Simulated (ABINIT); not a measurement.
**TePb (Fm-3m): G0W0 in ABINIT against the exchange cutoff**

Wanted: the cheapest exchange cutoff that holds the gap of TePb (Fm-3m).

Main program and level: ABINIT 10.8.3; PBE and many-body steps on it, plane waves.

### Step 1. Starting point

Symmetry: Fm-3m, No. 225, cubic system. Conventional cell: a = 6.462 Å, b = 6.462 Å, c = 6.462 Å, α = 90.00°, β = 90.00°, γ = 90.00°. Nearest to Te lie 6 Pb at 3.23 Å. Nearest to Pb lie 6 Te at 3.23 Å. Farther neighbours and most contacts between anions are not listed.

The cell and positions come from the Crystallography Open Database and are kept as given unless a step says otherwise. Spin-orbit coupling is left out unless a step names it.

### Step 2. Screening, 4×4×4 mesh, 124 bands, screening to 163.3 eV

This step: ABINIT 10.8.3; RPA screening on PBE, plane waves, norm-conserving pseudopotentials.

The RPA dielectric matrix is built and inverted for each q.

The input, run.abi:

```
acell 3*1.0 Angstrom
rprim 
  -0.000000000000 3.231000000000 3.231000000000
  3.231000000000 0.000000000000 3.231000000000
  3.231000000000 3.231000000000 0.000000000000
ntypat 2
znucl 52 82
natom 2
typat 1 2
xred 
  0.500000000000 0.500000000000 0.500000000000
  0.000000000000 0.000000000000 0.000000000000
pp_dirpath "pseudos"
pseudos "Te.upf, Pb.upf"
ecut 34
ngkpt 4 4 4
nshiftk 1
shiftk 0 0 0
kptopt 1
chksymbreak 0
istwfk *1
occopt 1
irdwfk 1
optdriver 3
nband 124
ecuteps 6
inclvkb 2
awtr 1
symchi 1
indata_prefix "in"
outdata_prefix "out"
tmpdata_prefix "tmp"
```

On the command line:

```
$ OMP_NUM_THREADS=1 mpirun -n 8 abinit run.abi > log
```

What it wrote:

```text
.Version 10.8.3 of ABINIT. v10.8.2 released Aug 2026.

 Symmetries : space group Fm -3 m (#225); Bravais cF (face-center cubic)
[... echo of the input left out ...]
== DATASET  1 ==================================================================
-   mpi_nproc: 8, omp_nthreads: 1 (-1 if OMP is not activated)

--- !DatasetInfo
iteration_state: {dtset: 1, }
dimensions: {natom: 2, nkpt: 8, mband: 124, nsppol: 1, nspinor: 1, nspden: 1, mpw: 4338, }
cutoff_energies: {ecut:  34.0, pawecutdg:  -1.0, }
electrons: {nelect:   3.00000000E+01, charge:   0.00000000E+00, occopt:   1.00000000E+00, tsmear:   1.00000000E-02, }

 SCREENING: Calculation of the susceptibility and dielectric matrices

 Based on a program developped by R.W. Godby, V. Olevano, G. Onida, and L. Reining.
 Incorporated in ABINIT by V. Olevano, G.-M. Rignanese, and M. Torrent.
.Using double precision arithmetic ; gwpc =  8

[... cell and pseudopotentials left out ...]
--------------------------------------------------------------------------------

 ==== K-mesh for the wavefunctions ====
 Number of points in the irreducible wedge :     8
[... list of points left out ...]
 Together with 48 symmetry operations and time-reversal symmetry
 yields    64 points in the full Brillouin Zone.

 ==== Q-mesh for the screening function ====
 Number of points in the irreducible wedge :     8
[... list of points left out ...]
 Together with 48 symmetry operations and time-reversal symmetry
 yields    64 points in the full Brillouin Zone.

 setmesh: FFT mesh size selected  =    36x   36x   36
          total number of points  =        46656

 vcoul_init : cutoff-mode = AUXILIARY_FUNCTION
 q-points for optical limit:   1
     1)      0.000010    0.000020    0.000030

- screening: taking advantage of time-reversal symmetry
- Maximum band index for partially occupied states nbvw = 15
- Remaining bands to be divided among processors   nbcw = 109
- Number of bands treated by each node ~13

 Number of electrons calculated from density =   30.0000; Expected =   30.0000
 average of density, n =  0.065900
 r_s =    1.5358
 omega_plasma =   24.7627 [eV]

 calculating chi0 at frequencies [eV] :
  1    0.000000E+00    0.000000E+00
  2    0.000000E+00    2.476267E+01

--------------------------------------------------------------------------------
  q-point number  1        q = ( 0.000000, 0.000000, 0.000000) [r.l.u.]
--------------------------------------------------------------------------------
[... chi0 elements left out ...]
 For q-point:  0.000010 0.000020 0.000030
  dielectric constant =  38.6618
  dielectric constant without local fields =  41.7314

  Average fulfillment of the sum rule on Im[epsilon] for q-point    1 :     87.15  [%]
[... wings left out ...]
  q-point number  2        q = ( 0.250000, 0.000000, 0.000000) [r.l.u.]
--------------------------------------------------------------------------------
[... chi0 elements left out ...]
  Average fulfillment of the sum rule on Im[epsilon] for q-point    2 :    114.18  [%]

 [... 6 further q-points ...]
```

Run time: 42 s. Hardware: 8 MPI ranks of Intel Xeon Platinum 8488C (Sapphire Rapids), shared host; peak memory 2.3 GiB; 5.5 min of CPU time.

Numbers from this step:

* ε∞ with local fields, on this mesh, along the program's q direction: 38.66
* the same without local fields: 41.73
* plasma frequency: 24.76 eV
* plane waves in the screening matrix: 331

Local fields lower ε∞ by 7 %.

### Step 3. 3.4 Ha

This step: G0W0 on PBE, plane waves, norm-conserving pseudopotentials.

run.abi, as its differences from that of step 2:

```diff
@@ -23,8 +23,17 @@
 irdwfk 1
-optdriver 3
+optdriver 4
 nband 124
+gwcalctyp 0
+ecutsigx 3.4
+symsigma 1
+nkptgw 2
+kptgw 
+  0.5000000000 0.0000000000 0.0000000000
+  0.0000000000 0.0000000000 0.0000000000
+bdgw 
+  13 18
+  13 18
 ecuteps 6
-inclvkb 2
-awtr 1
-symchi 1
+irdscr 1
+ppmodel 1
 indata_prefix "in"
```

What it wrote:

```text
.Version 10.8.3 of ABINIT. v10.8.2 released Aug 2026.

 Symmetries : space group Fm -3 m (#225); Bravais cF (face-center cubic)
[... echo of the input left out ...]
== DATASET  1 ==================================================================
-   mpi_nproc: 8, omp_nthreads: 1 (-1 if OMP is not activated)

--- !DatasetInfo
iteration_state: {dtset: 1, }
dimensions: {natom: 2, nkpt: 8, mband: 124, nsppol: 1, nspinor: 1, nspden: 1, mpw: 4338, }
cutoff_energies: {ecut:  34.0, pawecutdg:  -1.0, }
electrons: {nelect:   3.00000000E+01, charge:   0.00000000E+00, occopt:   1.00000000E+00, tsmear:   1.00000000E-02, }

 SIGMA: Calculation of the GW corrections

 Based on a program developped by R.W. Godby, V. Olevano, G. Onida, and L. Reining.
 Incorporated in ABINIT by V. Olevano, G.-M. Rignanese, and M. Torrent.
.Using double precision arithmetic ; gwpc =  8

[... cell and pseudopotentials left out ...]
--------------------------------------------------------------------------------

 ==== K-mesh for the wavefunctions ====
 Number of points in the irreducible wedge :     8
[... list of points left out ...]
 Together with 48 symmetry operations and time-reversal symmetry
 yields    64 points in the full Brillouin Zone.

 ==== Q-mesh for screening function ====
 Number of points in the irreducible wedge :     8
[... list of points left out ...]
 Together with 48 symmetry operations and time-reversal symmetry
 yields    64 points in the full Brillouin Zone.

 vcoul_init : cutoff-mode = AUXILIARY_FUNCTION
 q-points for optical limit:   1
     1)      0.000010    0.000020    0.000030
 setmesh: FFT mesh size selected  =    30x   30x   30
          total number of points  =        27000

 Number of electrons calculated from density =   30.0000; Expected =   30.0000
 average of density, n =  0.065900
 r_s =    1.5358
 omega_plasma =   24.7627 [eV]

 === KS Band Gaps ===
  >>>> For spin  1
   Minimum direct gap =   0.7358 [eV], located at k-point      :   0.5000  0.0000  0.0000
   Fundamental gap    =   0.7358 [eV], Top of valence bands at :   0.5000  0.0000  0.0000
                                       Bottom of conduction at :   0.5000  0.0000  0.0000
 SIGMA fundamental parameters:
 PLASMON POLE MODEL  1
 number of plane-waves for SigmaX                  137
 number of plane-waves for SigmaC and W            137
 number of plane-waves for wavefunctions          4285
 number of bands                                   124
 number of independent spin polarizations            1
 number of spinorial components                      1
 number of k-points in IBZ                           8
 number of q-points in IBZ                           8
 number of symmetry operations                      48
 number of k-points in BZ                           64
 number of q-points in BZ                           64
 number of frequencies for dSigma/dE                 9
 frequency step for dSigma/dE [eV]                0.25
 number of omega for Sigma on real axis              0
 max omega for Sigma on real axis  [eV]           0.00
 zcut for avoiding poles [eV]                     0.10

 EPSILON^-1 parameters (SCR file):
 dimension of the eps^-1 matrix on file            331
 dimension of the eps^-1 matrix used               137
 number of plane-waves for wavefunctions          4285
 number of bands                                   124
 number of q-points in IBZ                           8
 number of frequencies                               2
 number of real frequencies                          1
 number of imag frequencies                          1

 matrix elements of self-energy operator (all in [eV])

 Perturbative Calculation

--- !SelfEnergy_ee
iteration_state: {dtset: 1, }
kpoint     : [   0.500,    0.000,    0.000, ]
spin       : 1
KS_gap     :    0.736
QP_gap     :    0.900
Delta_QP_KS:    0.164
data: !SigmaeeData |
     Band     E0 <VxcDFT>   SigX SigC(E0)      Z dSigC/dE  Sig(E)    E-E0       E
       13   3.289 -11.806 -13.872   1.632   0.784  -0.275 -12.146  -0.340   2.949
       14   3.289 -11.806 -13.872   1.632   0.784  -0.275 -12.146  -0.340   2.949
       15   4.179 -12.163 -13.143   0.801   0.793  -0.262 -12.304  -0.141   4.037
       16   4.915  -9.781  -6.706  -3.047   0.802  -0.247  -9.758   0.023   4.937
       17   5.451 -10.045  -7.295  -2.925   0.799  -0.251 -10.185  -0.140   5.311
       18   5.451 -10.045  -7.295  -2.925   0.799  -0.251 -10.185  -0.140   5.311

--- !SelfEnergy_ee
iteration_state: {dtset: 1, }
kpoint     : [   0.000,    0.000,    0.000, ]
spin       : 1
KS_gap     :    5.441
QP_gap     :    5.861
Delta_QP_KS:    0.420
data: !SigmaeeData |
     Band     E0 <VxcDFT>   SigX SigC(E0)      Z dSigC/dE  Sig(E)    E-E0       E
[...]
16   8.279 -10.803  -7.000  -3.956   0.783  -0.278 -10.923  -0.120   8.159
       17   8.279 -10.803  -7.000  -3.956   0.783  -0.278 -10.923  -0.120   8.159
       18   8.279 -10.803  -7.000  -3.956   0.783  -0.278 -10.923  -0.120   8.159

== END DATASET(S) ==============================================================
================================================================================

 -outvars: echo values of variables after computation  --------
           etotal      0.0000000000E+00
            nband         124
             nkpt           8
          spgroup         225
 [... the other variables as echoed above ...]

 Calculation completed.
```

Elapsed: 4.8 s, on 8 MPI ranks; peak memory 1.1 GiB; 36 s of CPU time.

Numbers from this step:

```yaml
g0w0_gap_on_the_points_computed: 0.9000 eV
starting_gap_on_the_mesh: 0.7358 eV
k_of_the_valence_top: 0.5, 0, 0
k_of_the_conduction_bottom: 0.5, 0, 0
z_at_the_valence_top: 0.793
z_at_the_conduction_bottom: 0.802
least_direct_g0w0_gap_on_the_computed_points: 0.9000 eV
```

### Step 4. 6.8 Ha

run.abi, as its differences from that of step 3:

```diff
@@ -26,3 +26,3 @@
 gwcalctyp 0
-ecutsigx 3.4
+ecutsigx 6.8
 symsigma 1
```

What it wrote:

```text
.Version 10.8.3 of ABINIT. v10.8.2 released Aug 2026.

 Symmetries : space group Fm -3 m (#225); Bravais cF (face-center cubic)
[... echo of the input left out ...]
== DATASET  1 ==================================================================
-   mpi_nproc: 8, omp_nthreads: 1 (-1 if OMP is not activated)

--- !DatasetInfo
iteration_state: {dtset: 1, }
dimensions: {natom: 2, nkpt: 8, mband: 124, nsppol: 1, nspinor: 1, nspden: 1, mpw: 4338, }
cutoff_energies: {ecut:  34.0, pawecutdg:  -1.0, }
electrons: {nelect:   3.00000000E+01, charge:   0.00000000E+00, occopt:   1.00000000E+00, tsmear:   1.00000000E-02, }

 SIGMA: Calculation of the GW corrections

 Based on a program developped by R.W. Godby, V. Olevano, G. Onida, and L. Reining.
 Incorporated in ABINIT by V. Olevano, G.-M. Rignanese, and M. Torrent.
.Using double precision arithmetic ; gwpc =  8

[... cell and pseudopotentials left out ...]
--------------------------------------------------------------------------------

 ==== K-mesh for the wavefunctions ====
 Number of points in the irreducible wedge :     8
[... list of points left out ...]
 Together with 48 symmetry operations and time-reversal symmetry
 yields    64 points in the full Brillouin Zone.

 ==== Q-mesh for screening function ====
 Number of points in the irreducible wedge :     8
[... list of points left out ...]
 Together with 48 symmetry operations and time-reversal symmetry
 yields    64 points in the full Brillouin Zone.

 vcoul_init : cutoff-mode = AUXILIARY_FUNCTION
 q-points for optical limit:   1
     1)      0.000010    0.000020    0.000030
 setmesh: FFT mesh size selected  =    36x   36x   36
          total number of points  =        46656

 Number of electrons calculated from density =   30.0000; Expected =   30.0000
[...]
number of omega for Sigma on real axis              0
 max omega for Sigma on real axis  [eV]           0.00
 zcut for avoiding poles [eV]                     0.10

 EPSILON^-1 parameters (SCR file):
 dimension of the eps^-1 matrix on file            331
 dimension of the eps^-1 matrix used               331
 number of plane-waves for wavefunctions          4285
 number of bands                                   124
 number of q-points in IBZ                           8
 number of frequencies                               2
 number of real frequencies                          1
 number of imag frequencies                          1

 matrix elements of self-energy operator (all in [eV])

 Perturbative Calculation

--- !SelfEnergy_ee
iteration_state: {dtset: 1, }
kpoint     : [   0.500,    0.000,    0.000, ]
spin       : 1
KS_gap     :    0.736
QP_gap     :    1.054
Delta_QP_KS:    0.318
data: !SigmaeeData |
     Band     E0 <VxcDFT>   SigX SigC(E0)      Z dSigC/dE  Sig(E)    E-E0       E
       13   3.289 -11.806 -14.199   1.596   0.784  -0.276 -12.430  -0.624   2.666
       14   3.289 -11.806 -14.199   1.596   0.784  -0.276 -12.430  -0.624   2.666
       15   4.179 -12.163 -13.653   0.754   0.792  -0.263 -12.746  -0.583   3.596
[...]
--- !SelfEnergy_ee
iteration_state: {dtset: 1, }
kpoint     : [   0.000,    0.000,    0.000, ]
spin       : 1
KS_gap     :    5.441
QP_gap     :    5.875
Delta_QP_KS:    0.434
data: !SigmaeeData |
     Band     E0 <VxcDFT>   SigX SigC(E0)      Z dSigC/dE  Sig(E)    E-E0       E
[...]
17   8.279 -10.803  -7.277  -3.970   0.782  -0.279 -11.151  -0.348   7.932
       18   8.279 -10.803  -7.277  -3.970   0.782  -0.279 -11.151  -0.348   7.932

== END DATASET(S) ==============================================================
================================================================================

 -outvars: echo values of variables after computation  --------
           etotal      0.0000000000E+00
            nband         124
             nkpt           8
          spgroup         225
 [... the other variables as echoed above ...]

 Calculation completed.
```

Wall time 13 s (8 MPI ranks); peak memory 2.2 GiB; 98 s of CPU time.

This step gave:

```
G0W0 gap on the points computed              : 1.054 eV
starting gap on the mesh                     : 0.7358 eV
k of the valence top                         : 0.5, 0, 0
k of the conduction bottom                   : 0.5, 0, 0
Z at the valence top                         : 0.792
Z at the conduction bottom                   : 0.801
least direct G0W0 gap on the computed points : 1.054 eV
```

### Step 5. 13.6 Ha

The self-energy is evaluated for the states that the input lists, and the levels follow from it, in one-shot runs by the linearised quasiparticle equation.

run.abi, as its differences from that of step 4:

```diff
@@ -26,3 +26,3 @@
 gwcalctyp 0
-ecutsigx 6.8
+ecutsigx 13.6
 symsigma 1
```

What it wrote:

```text
.Version 10.8.3 of ABINIT. v10.8.2 released Aug 2026.

 Symmetries : space group Fm -3 m (#225); Bravais cF (face-center cubic)
[... echo of the input left out ...]
== DATASET  1 ==================================================================
-   mpi_nproc: 8, omp_nthreads: 1 (-1 if OMP is not activated)

--- !DatasetInfo
iteration_state: {dtset: 1, }
dimensions: {natom: 2, nkpt: 8, mband: 124, nsppol: 1, nspinor: 1, nspden: 1, mpw: 4338, }
cutoff_energies: {ecut:  34.0, pawecutdg:  -1.0, }
[...]
Band     E0 <VxcDFT>   SigX SigC(E0)      Z dSigC/dE  Sig(E)    E-E0       E
[...]
17   8.279 -10.803  -7.338  -3.970   0.782  -0.279 -11.198  -0.395   7.884
       18   8.279 -10.803  -7.338  -3.970   0.782  -0.279 -11.198  -0.395   7.884

== END DATASET(S) ==============================================================
================================================================================

 -outvars: echo values of variables after computation  --------
           etotal      0.0000000000E+00
            nband         124
             nkpt           8
          spgroup         225
 [... the other variables as echoed above ...]

 Calculation completed.
```

Wall time 13 s (8 MPI ranks); peak memory 2.2 GiB; 1.7 min of CPU time.

This step gave:

```yaml
g0w0_gap_on_the_points_computed: 1.077 eV
starting_gap_on_the_mesh: 0.7358 eV
k_of_the_valence_top: 0.5, 0, 0
k_of_the_conduction_bottom: 0.5, 0, 0
least_direct_g0w0_gap_on_the_computed_points: 1.077 eV
```

The gap on the mesh goes from 0.74 eV to 1.08 eV, a correction of +0.34 eV.

[end of part 1 of 2]

[Paths, hosts, dates, memory and timing lines, banners, echoed tables and standing remarks are left out of the program output.]

[Logs are printed without paths, hosts, clocks, repeated set-up lines and the standing remarks that a program may print on its own settings, such as how far it seeks lower states.]

[Runs of the session that timed out or met a known fault of the program may be left out.]

[Hosts, paths, dates, database ids (printed as entryN), source tags and the programs' standing remarks are cut or masked in the printed files.]

[G0W0 gaps are taken among the corrected bands and points alone; a level outside them can change the order at an edge.]

[Where the unnamed code stands beside ABINIT at settings called matched, ABINIT's density can come from a denser mesh and the files from another edition; pairs whose starting gaps differed by over 0.03 eV were left out, so agreement reads better than it is.]
